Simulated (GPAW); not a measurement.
## Optical response of HgS (Metacinnabar)

Aim: the dielectric function of HgS (Metacinnabar), and the optical constants that follow from it.

Program: GPAW 26.7.0. Level of theory: DFT, PBE, plane-wave PAW (GPAW data sets), scalar-relativistic, RPA, optical limit. Results are calculated unless marked as measured.

### 1. The starting structure

It takes space group F-43m (No. 216, cubic). The conventional cell has a = 5.852 Å, b = 5.852 Å, c = 5.852 Å, α = 90.00°, β = 90.00°, γ = 90.00°. Hg has 4 S at 2.53 Å nearest. S has 4 Hg at 2.53 Å nearest. Farther neighbours and most contacts between anions are not listed.

Coordinates:

```
Hg S
1.0
     0.00000    2.92585    2.92585
     2.92585    0.00000    2.92585
     2.92585    2.92585    0.00000
Hg S
1 1
Direct
  0.00000 0.00000 0.00000
  0.75000 0.75000 0.75000
```

### 2. Ground state

First the ground state: is it a metal or has it a gap?

This step: DFT, PBE, plane-wave PAW (GPAW data sets), scalar-relativistic, ground state (GPAW 26.7.0).

The input, gs.py:

```python
from ase import Atoms
from ase.dft.bandgap import bandgap
from gpaw import GPAW, PW, FermiDirac

atoms = Atoms(['Hg', 'S'],
              cell=[[0.000000000000, 2.925850000000, 2.925850000000],
                    [2.925850000000, 0.000000000000, 2.925850000000],
                    [2.925850000000, 2.925850000000, 0.000000000000]],
              scaled_positions=[[0.000000000000, 0.000000000000, 0.000000000000],
                                [0.750000000000, 0.750000000000, 0.750000000000]],
              pbc=[True, True, True])
atoms.calc = GPAW(mode=PW(500), xc='PBE', kpts={'size': (7, 7, 7), 'gamma': True},
                  occupations=FermiDirac(0.05), maxiter=150, txt='gs.txt')
print('energy (eV)', atoms.get_potential_energy())
print('Fermi level (eV)', atoms.calc.get_fermi_level())
print('valence electrons', atoms.calc.get_number_of_electrons())
print('gap (eV)', bandgap(atoms.calc, output=None)[0])
print('direct gap (eV)', bandgap(atoms.calc, direct=True, output=None)[0])
atoms.calc.write('gs.gpw')
```

Started as:

```
$ OMP_NUM_THREADS=1 python gs.py
```

Numbers of over 12 decimals in the logs are rounded to 6 here.

Log:

```text
__  _  _
 | _ |_)|_||  |
 |__||  | ||/\| - 26.7.0

Versions:
  Python: 3.12.14
  ASE:    3.29.0
  Numpy:  2.5.5
  Scipy:  1.18.1
  Libxc:  7.0.0

Input parameters:
  mode=PW(ecut=500.0),
  kpts=MonkhorstPack(size=(7, 7, 7), gamma=True),
  maxiter=150,
  occupations=Occupations(name='fermi-dirac', width=0.05, fixmagmom=False),
  xc=XC(name='PBE')

Diagonalizing LCAO Hamiltonian
Converting LCAO to pw mode

                     S

       Hg

Atoms  # Å, Bohr magnetons
|   | symbol |        x |        y |        z |    initial magnetic moments |
| 0 |     Hg | 0.000000 | 0.000000 | 0.000000 | ( 0.0000,  0.0000,  0.0000) |
| 1 |      S | 4.388775 | 4.388775 | 4.388775 | ( 0.0000,  0.0000,  0.0000) |

Unit cell  # Å
| periodic |        x |        y |        z |  lengths |    angles |
|      yes | 0.000000 | 2.925850 | 2.925850 | 4.137777 | 60.000000 |
|      yes | 2.925850 | 0.000000 | 2.925850 | 4.137777 | 60.000000 |
|      yes | 2.925850 | 2.925850 | 0.000000 | 4.137777 | 60.000000 |

Number of symmetries: 24
Symmetry operations  # r_c * U_cc + t_c -> r_c
|    | kind |            matrix            |
|  0 |  E   |  1, 0, 0,  0, 1, 0,  0, 0, 1 |
|  1 |  σ   |  1, 0, 0,  0, 0, 1,  0, 1, 0 |
|  2 |  σ   |  1, 0,-1,  0, 1,-1,  0, 0,-1 |
|  3 |  C3  |  1, 0,-1,  0, 0,-1,  0, 1,-1 |
|  4 |  C3  |  1,-1, 0,  0,-1, 1,  0,-1, 0 |
|  5 |  σ   |  1,-1, 0,  0,-1, 0,  0,-1, 1 |
|  6 |  σ   |  0, 1, 0,  1, 0, 0,  0, 0, 1 |
|  7 |  C3  |  0, 1, 0,  0, 0, 1,  1, 0, 0 |
|  8 |  C2  |  0, 1,-1,  1, 0,-1,  0, 0,-1 |
|  9 |  S4  |  0, 1,-1,  0, 0,-1,  1, 0,-1 |
| 10 |  C3  |  0, 0, 1,  1, 0, 0,  0, 1, 0 |
| 11 |  σ   |  0, 0, 1,  0, 1, 0,  1, 0, 0 |
| 12 |  S4  |  0, 0,-1,  1, 0,-1,  0, 1,-1 |
| 13 |  C3  |  0, 0,-1,  0, 1,-1,  1, 0,-1 |
| 14 |  S4  |  0,-1, 1,  1,-1, 0,  0,-1, 0 |
| 15 |  C2  |  0,-1, 1,  0,-1, 0,  1,-1, 0 |
| 16 |  C3  |  0,-1, 0,  1,-1, 0,  0,-1, 1 |
| 17 |  S4  |  0,-1, 0,  0,-1, 1,  1,-1, 0 |
| 18 |  S4  | -1, 1, 0, -1, 0, 1, -1, 0, 0 |
| 19 |  C3  | -1, 1, 0, -1, 0, 0, -1, 0, 1 |
| 20 |  C3  | -1, 0, 1, -1, 1, 0, -1, 0, 0 |
| 21 |  S4  | -1, 0, 1, -1, 0, 0, -1, 1, 0 |
| 22 |  σ   | -1, 0, 0, -1, 1, 0, -1, 0, 1 |
| 23 |  C2  | -1, 0, 0, -1, 0, 1, -1, 1, 0 |

BZ-sampling:
  Number of BZ points: 343
  Number of IBZ points: 20

  Monkhorst-Pack size: [7, 7, 7]
  Monkhorst-Pack shift: [0, 0, 0]

K-points  # in reciprocal-cell coordinates
|     |                                coordinates |     weight |
|   0 | (  0.00000000,   0.00000000,   0.00000000) | 0.00291545 |
|   1 | (  0.14285714,   0.14285714,   0.00000000) | 0.01749271 |
|   2 | (  0.14285714,   0.14285714,   0.14285714) | 0.02332362 |
|   3 | (  0.28571429,   0.14285714,   0.14285714) | 0.03498542 |
|   4 | (  0.28571429,   0.28571429,   0.00000000) | 0.01749271 |
|   5 | (  0.28571429,   0.28571429,   0.14285714) | 0.06997085 |
|   6 | (  0.28571429,   0.28571429,   0.28571429) | 0.02332362 |
|   7 | (  0.42857143,  -0.28571429,  -0.28571429) | 0.03498542 |
|   8 | (  0.42857143,   0.28571429,  -0.42857143) | 0.13994169 |
|   9 | (  0.42857143,   0.28571429,  -0.28571429) | 0.06997085 |
| ... |                                            |            |
|  19 | (  0.42857143,   0.42857143,   0.42857143) | 0.02332362 |

Plane wave coefficients: 1299
Cutoff: 500.0 eV

Spin-components: 1 (collinear spins)
Bands:           16
Projectors:      11
Spin-degeneracy: 2
Datatype:        complex128

Parallelization:
  kpt:    1
  domain: 1
  band:   1

Density:
  Valence electrons: 24.0
  Components: 1
  Grid points: [24 24 24]
  Charge: 0.0  # |e|

Potential:
  Grid points: [24 24 24]

species:
  Hg:
    name:    Mercury
    id:
    Z:       80.0
    valence: 18
    core:    62
    charge:  0.0  # [|e|]
    compensation charges:
      type: gauss
      rc: 0.41  # [Å]
      lmax: 2
    cutoffs:
      filter: 2.17  # [Å]
      core: 2.06  # [Å]
    projectors
    | kind |    occ | energy [eV] | rcut [Å] |
    |   6s |  2.000 |      -6.783 |    1.307 |
    |   5p |  6.000 |     -66.572 |    1.291 |
    |   6p |  0.000 |      -1.056 |    1.291 |
    |   5d | 10.000 |      -9.891 |    1.302 |
    |    s |        |      20.429 |    1.307 |
    |    d |        |      17.320 |    1.302 |

    Using partial waves for Hg as LCAO basis

  S:
    name:    Sulfur
    id:
    Z:       16.0
    valence: 6
    core:    10
    charge:  0.0  # [|e|]
    compensation charges:
      type: gauss
      rc: 0.24  # [Å]
      lmax: 2
    cutoffs:
      filter: 1.77  # [Å]
      core: 1.66  # [Å]
    projectors
    | kind |    occ | energy [eV] | rcut [Å] |
    |   3s |  2.000 |     -17.254 |    0.974 |
    |   3p |  4.000 |      -7.008 |    0.979 |
    |    s |        |       9.957 |    0.974 |
    |    p |        |      20.203 |    0.979 |
    |    d |        |       0.000 |    0.900 |

    Using partial waves for S as LCAO basis

Reference energy: -544013.398625  # eV

eigensolver:
  PPCG
  Converge bands: occupied
  niter=2

density mixing:
  MSR1-Mixer
  Pratt-step length: 0.05
  Maximum mixing coefficient: 0.75
  Old densities: 10
  SVD Regularization: 0.005
  Good broyden scale: 1.0
  Trust region scale: 1.0
  Backstep threshold: 4.0
  History deletion threshold: 6.0
  Fourier metric: weight=20.0, sigma=0.015

occupation numbers:
  Fermi-Dirac:
    width: 0.0500  # eV

poisson solver:
  ecut: 4000.0  # eV

xc functional:
  name: PBE with 2 nearest neighbor stencil

convergence criteria:
- Maximum [total energy] change in last 3 cyles: 0.0005 eV / valence electron
- Maximum integral of absolute [dens]ity change: 0.0001 electrons / valence electron
- Maximum integral of absolute [eigenst]ate change: 4e-08 eV^2 / valence electron
maximum number of iterations: 150

SCF iterations
|iter     |      energy | eigst |  dens |
|iter:   1||   -5.621984 | -0.08 |       |
|iter:   2||   -5.538429 | -1.87 | -1.29 |
|iter:   3||   -5.285744 | -1.42 | -1.34 |
|iter:   4||   -5.297815 | -2.46 | -1.85 |
|iter:   5||   -5.304515 | -3.06 | -2.22 |
|iter:   6||   -5.305347c| -4.15 | -2.93 |
|iter:   7||   -5.305447c| -4.83 | -3.57 |
|iter:   8||   -5.305448c| -6.28 | -4.12c|
|iter:   9||   -5.305449c| -7.30 | -4.85c|
|iter:  10||   -5.305449c| -7.78c| -5.45c|

Converged in 10 steps
SCF loop duration: 7.505 s (0.750 s/step)
Energy contributions relative to reference atoms: (reference = -544013.398625)

Energy contributions:
  Kinetic:          33.544962
  Coulomb:         -27.921660
  Zero:             -2.139277
  External:          0.000000
  Xc:               -8.789089
  Entropy:          -0.000769
  Spinorbit:         0.000000
  ----------------------------
  Free energy:      -5.305833
  Extrapolated:     -5.305449

dipole moment: (-17.278249, -17.278249, -17.278249)  # |e|*Ang

Fermi level: 4.454
Eigenvalues  # (at kpt = [0.000, 0.000, 0.000])
| band index |      eig [eV] | occ [0-2] |
|          0 |       -58.388 |     2.000 |
|        ... |               |           |
|          5 |        -2.788 |     2.000 |
|          6 |        -2.788 |     2.000 |
|          7 |        -1.907 |     2.000 |
|          8 |        -1.907 |     2.000 |
|          9 |         4.062 |     1.999 |
|         10 |         4.408 |     1.426 |
|         11 |         4.408 |     1.426 |
|         12 |         4.408 |     1.426 |
|         13 |        10.424 |     0.000 |
|         14 |        10.424 |     0.000 |
|         15 |        10.424 |     0.000 |

No gap
No difference between direct/indirect transitions

--- standard output ---
energy (eV) -5.305449
Fermi level (eV) 4.454055
valence electrons 24.0
gap (eV) 0.0
direct gap (eV) 0.0
```

Run time: 8.9 s. Hardware: 1 thread of Arm Neoverse V2, shared host; peak memory 0.15 GiB.

Numbers from this step:

```
energy       : -5.305 eV
Fermi energy : 4.454 eV
electrons    : 24
```

There are states at the Fermi level within the smearing, so the occupations stay smeared and the carriers get a Drude term.

### 3. Bands for the response

The response needs many more empty bands than the density does.

This step: DFT, PBE, plane-wave PAW (GPAW data sets), scalar-relativistic, bands at fixed density (GPAW 26.7.0).

The input, nscf.py:

```python
from ase.dft.bandgap import bandgap
from gpaw import GPAW, FermiDirac

calc = GPAW('gs.gpw').fixed_density(kpts={'size': (10, 10, 10), 'gamma': True}, nbands=44, convergence={'bands': 38},
                                    occupations=FermiDirac(0.05), txt='nscf.txt')
print('gap (eV)', bandgap(calc, output=None)[0])
print('direct gap (eV)', bandgap(calc, direct=True, output=None)[0])
print('top band over the Fermi level (eV)', min(calc.get_eigenvalues(kpt=k)[37] for k in range(len(calc.get_ibz_k_points()))) - calc.get_fermi_level())
calc.write('full.gpw', mode='all')
```

Started as:

```
$ OMP_NUM_THREADS=1 python nscf.py
```

Log:

```text
Diagonalizing LCAO Hamiltonian
Converting LCAO to pw mode
convergence criteria:
- Maximum integral of absolute [eigenst]ate change: 4e-08 eV^2 / valence electron
maximum number of iterations: 150

SCF iterations
|iter     |      energy | eigst |  dens |
|iter:   1||             | +3.48 |       |
|iter:   2||             | +2.04 |       |
|iter:   3||             | +1.03 |       |
|iter:   4||             | -0.03 |       |
|iter:   5||             | -0.96 |       |
|iter:   6||             | -1.82 |       |
|iter:   7||             | -2.68 |       |
|iter:   8||             | -3.53 |       |
|iter:   9||             | -4.37 |       |
|iter:  10||             | -5.21 |       |
|iter:  11||             | -6.04 |       |
|iter:  12||             | -6.83 |       |
|iter:  13||             | -7.48c|       |
SCF steps: 13
  __  _  _
 | _ |_)|_||  |
 |__||  | ||/\| - 26.7.0

Versions:
  Python: 3.12.14
  ASE:    3.29.0
  Numpy:  2.5.5
  Scipy:  1.18.1
  Libxc:  7.0.0

Input parameters:
  mode=PW(ecut=500.0),
  convergence={'bands': 38},
  gpts=array([24, 24, 24]),
  kpts=MonkhorstPack(size=(10, 10, 10), gamma=True),
  maxiter=150,
  nbands=44,
  occupations=Occupations(name='fermi-dirac', width=0.05, fixmagmom=False),
  parallel={},
  xc=XC(name='PBE')

--- standard output ---
gap (eV) 0.0
direct gap (eV) 0.0
top band over the Fermi level (eV) 31.328041
```

Wall time 60 s (1 thread); peak memory 0.2 GiB.

(Part 1 of 2 ends here.)

[Machine, clock and banner lines and Python warnings are left out of the logs.]

[Logs are printed without paths, hosts, clocks, repeated set-up lines and the standing remarks that a program may print on its own settings, such as how far it seeks lower states.]

[Hosts, paths, dates, database ids (printed as entryN), source tags and the programs' standing remarks are cut or masked in the printed files.]
